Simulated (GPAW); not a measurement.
# Optical spectrum of MgH2O2, level by level, part 2 of 2

Aim: to see which settings the spectrum of MgH2O2 depends on, and what each costs.

GPAW 26.7.0; DFT, RPBE, plane-wave PAW (GPAW data sets), scalar-relativistic, RPA, optical limit.

So far, electronic dielectric constant ε∞, mean over x, y and z (by symmetry where fewer were run): step 4 (dielectric function, RPA) 2.42.

## (7) A changed input (continued)

The Im ε has structure finer than the step of the table below, so its rows give means over 0.5 eV, whole bins alone (the curve runs from 0 to 15.0 eV). Peaks (eV: height): sound run 6.87: 1.86, 7.91: 1.81, 10.74: 2.14, 11.56: 1.81, 12.67: 2.73, 13.60: 2.68, 14.49: 2.01; this run 4.89: 1.23, 5.22: 1.66, 5.87: 1.55, 6.12: 1.38, 6.87: 1.79, 7.91: 1.76, 8.64: 1.41.

The runs together. Table of Im ε by photon energy; means over each step:

| photon energy (eV) | sound run | this run |
| --- | --- | --- |
| 0.5 | 8.2e-4 | 5.7e-4 |
| 1.0 | 0.00169 | 0.00119 |
| 1.5 | 0.00269 | 0.00192 |
| 2.0 | 0.00392 | 0.00286 |
| 2.5 | 0.00558 | 0.00420 |
| 3.0 | 0.00811 | 0.00634 |
| 3.5 | 0.0128 | 0.0106 |
| 4.0 | 0.0296 | 0.0264 |
| 4.5 | 0.211 | 0.201 |
| 5.0 | 0.874 | 0.838 |
| 5.5 | 0.788 | 0.754 |
| 6.0 | 1.18 | 1.14 |
| 6.5 | 0.863 | 0.830 |
| 7.0 | 1.35 | 1.30 |
| 7.5 | 0.880 | 0.852 |
| 8.0 | 1.38 | 1.34 |
| 8.5 | 1.09 | 0.998 |
| 9.0 | 1.22 | 0.779 |
| 9.5 | 1.08 | 0.418 |
| 10.0 | 1.47 | 0.236 |
| 10.5 | 1.30 | 0.170 |
| 11.0 | 1.46 | 0.132 |
| 11.5 | 1.61 | 0.0950 |
| 12.0 | 1.83 | 0.123 |
| 12.5 | 2.45 | 0.155 |
| 13.0 | 2.00 | 0.264 |
| 13.5 | 2.29 | 0.354 |
| 14.0 | 1.82 | 0.524 |
| 14.5 | 1.95 | 0.283 |

## (8) Long-range kernel, α = 0.5 with scissors of 0.5 eV

The long-range kernel −α/q² adds an attraction of electron and hole with one typed parameter; it suits continuum excitons, not bound series.

This step: DFT, RPBE, plane-wave PAW (GPAW data sets), scalar-relativistic, linear-response TDDFT with the long-range kernel, α = 0.5, optical limit (GPAW 26.7.0).

File df.py:

```python
from gpaw.response.df import DielectricFunction

df = DielectricFunction('full.gpw', frequencies={'type': 'nonlinear', 'domega0': 0.03, 'omega2': 8},
                        ecut=50,
                        eta=0.05,
                        nbands=29,
                        eshift=0.5,
                        txt='df.txt')
for direction in ['x']:
    df.get_dielectric_function(xc='LR0.5', direction=direction, filename=f'df_{direction}.csv')
```

Command:

```
> OMP_NUM_THREADS=1 python df.py
```

Numbers of over 12 decimals in the logs are rounded to 6 here.

Log:

```text
Using integrator: PointIntegrator
NonLinearFrequencyDescriptor(from 0.000 to 104.051 eV, 544 points)
Nonperiodic BCs:  [False False False]
Using integrator: PointIntegrator
NonLinearFrequencyDescriptor(from 0.000 to 104.051 eV, 544 points)
Nonperiodic BCs:  [False False False]

Calculating chi0 body with:
    Ground state adapter containing:
    Number of spins: 1
    Number of kpoints: 600
    Number of irreducible kpoints: 172
    Number of completely occupied states: 12
    Number of partially occupied states: 12

    Linear response parametrization:
    q_c: [0.0, 0.0, 0.0]
[...]
Calculating chi0 optical extensions with:
    Ground state adapter containing:
    Number of spins: 1
    Number of kpoints: 600
    Number of irreducible kpoints: 172
    Number of completely occupied states: 12
    Number of partially occupied states: 12

    Linear response parametrization:
    Number of frequency points: 544
    Planewave cutoff: 50.0
    Number of bands: 29
    Number of planewaves: 35
    Broadening (eta): 0.05
Integrating chi0 head and wings.

Symmetries of q_c:
    Direct symmetries (Uq -> q): 4
    Indirect symmetries (TUq -> q): 0
In total 4 allowed symmetries.

172 groups of equivalent kpoints. 71.333333% reduction.

Integral kind: spectral function wings
```

Wall time 9.3 s (1 thread of Arm Neoverse V2, shared host); peak memory 0.26 GiB.

This step gave:

```
electronic dielectric constant ε∞ along x : 2.475
```

The Im ε has structure finer than the step of the table below, so its rows give means over 0.5 eV, whole bins alone (the curve runs from 0 to 15.0 eV). Peaks (eV: height): base run 6.87: 1.86, 7.91: 1.81, 10.74: 2.14, 11.56: 1.81, 12.67: 2.73, 13.60: 2.68, 14.49: 2.01; long-range kernel, α = 0.5 with scissors of 0.5 eV 5.71: 2.03, 7.38: 2.14, 8.39: 2.04, 11.25: 2.39, 12.02: 2.07, 13.17: 2.88, 14.04: 2.62.

The runs together. The Im ε by photon energy; means over each step:

| photon energy (eV) | base run | long-range kernel, α = 0.5 with scissors of 0.5 eV |
| --- | --- | --- |
| 0.5 | 8.2e-4 | 7.5e-4 |
| 1.0 | 0.00169 | 0.00155 |
| 1.5 | 0.00269 | 0.00243 |
| 2.0 | 0.00392 | 0.00349 |
| 2.5 | 0.00558 | 0.00483 |
| 3.0 | 0.00811 | 0.00669 |
| 3.5 | 0.0128 | 0.00957 |
| 4.0 | 0.0296 | 0.0151 |
| 4.5 | 0.211 | 0.0351 |
| 5.0 | 0.874 | 0.259 |
| 5.5 | 0.788 | 1.04 |
| 6.0 | 1.18 | 0.916 |
| 6.5 | 0.863 | 1.35 |
| 7.0 | 1.35 | 1.01 |
| 7.5 | 0.880 | 1.50 |
| 8.0 | 1.38 | 0.997 |
| 8.5 | 1.09 | 1.54 |
| 9.0 | 1.22 | 1.24 |
| 9.5 | 1.08 | 1.34 |
| 10.0 | 1.47 | 1.22 |
| 10.5 | 1.30 | 1.62 |
| 11.0 | 1.46 | 1.48 |
| 11.5 | 1.61 | 1.59 |
| 12.0 | 1.83 | 1.80 |
| 12.5 | 2.45 | 2.07 |
| 13.0 | 2.00 | 2.65 |
| 13.5 | 2.29 | 2.08 |
| 14.0 | 1.82 | 2.35 |
| 14.5 | 1.95 | 1.84 |

ε∞ along x goes from 2.45 to 2.47, at about the same cost with the bands' step included (this step alone took 9.3 s, against 9.5 s). Kernel and scissors change together here, so their effects are mixed. The two runs hold different numbers of directions, so their times don't compare closely.

## (9) Cost and result

Missteps, static runs and runs along another axis are left out of this table.

Times include the step that made the bands; memory is that of the last step alone.

Times are for 1 thread of Arm Neoverse V2, shared host. The series side by side:

| no. | run | electronic dielectric constant ε∞ along x | time | memory (GiB) |
| --- | --- | --- | --- | --- |
| 1 | dielectric function, RPA | 2.454 | 73 s | 0.26 |
| 2 | fewer bands | 2.188 | 69 s | 0.26 |
| 3 | bootstrap kernel with scissors of 0.5 eV | 3.043 | 73 s | 0.26 |
| 4 | long-range kernel, α = 0.5 with scissors of 0.5 eV | 2.475 | 73 s | 0.26 |

## (10) What came out

- electronic dielectric constant ε∞, mean over x, y and z (by symmetry where fewer were run) (RPA): 2.42

What this shows: ε∞, missteps apart, moves most in “bootstrap kernel with scissors of 0.5 eV, E ∥ x” (+24 %) and “fewer bands, E ∥ x” (-11 %). It changes by under 1 % in “long-range kernel, α = 0.5 with scissors of 0.5 eV, E ∥ x”. On the mesh the gap is 4.43 eV and the least direct gap 4.43 eV. Across the runs of step 9 the electronic dielectric constant ε∞ along x runs from 2.19 (fewer bands) to 3.04 (bootstrap kernel with scissors of 0.5 eV). In the base spectrum excitons and phonon-assisted transitions are missing; RPBE gaps are as a rule too small, which pulls the onset down and ε∞ up. Long-range and bootstrap kernels model the attraction of electron and hole only roughly. In this version of GPAW the matrix elements of the optical limit are incomplete, which can lower ε − 1 by up to a tenth where first-row anions or d states rule, and shift it by more in d metals. In the base run the sum runs over mesh points 0.23 Å⁻¹ apart with no interpolation, so peaks are partly noise of the mesh and static values carry its error.

[Machine, clock and banner lines and Python warnings are left out of the logs.]

[Logs are printed without paths, hosts, clocks, repeated set-up lines and the standing remarks that a program may print on its own settings, such as how far it seeks lower states.]

[Hosts, paths, dates, database ids (printed as entryN), source tags and the programs' standing remarks are cut or masked in the printed files.]
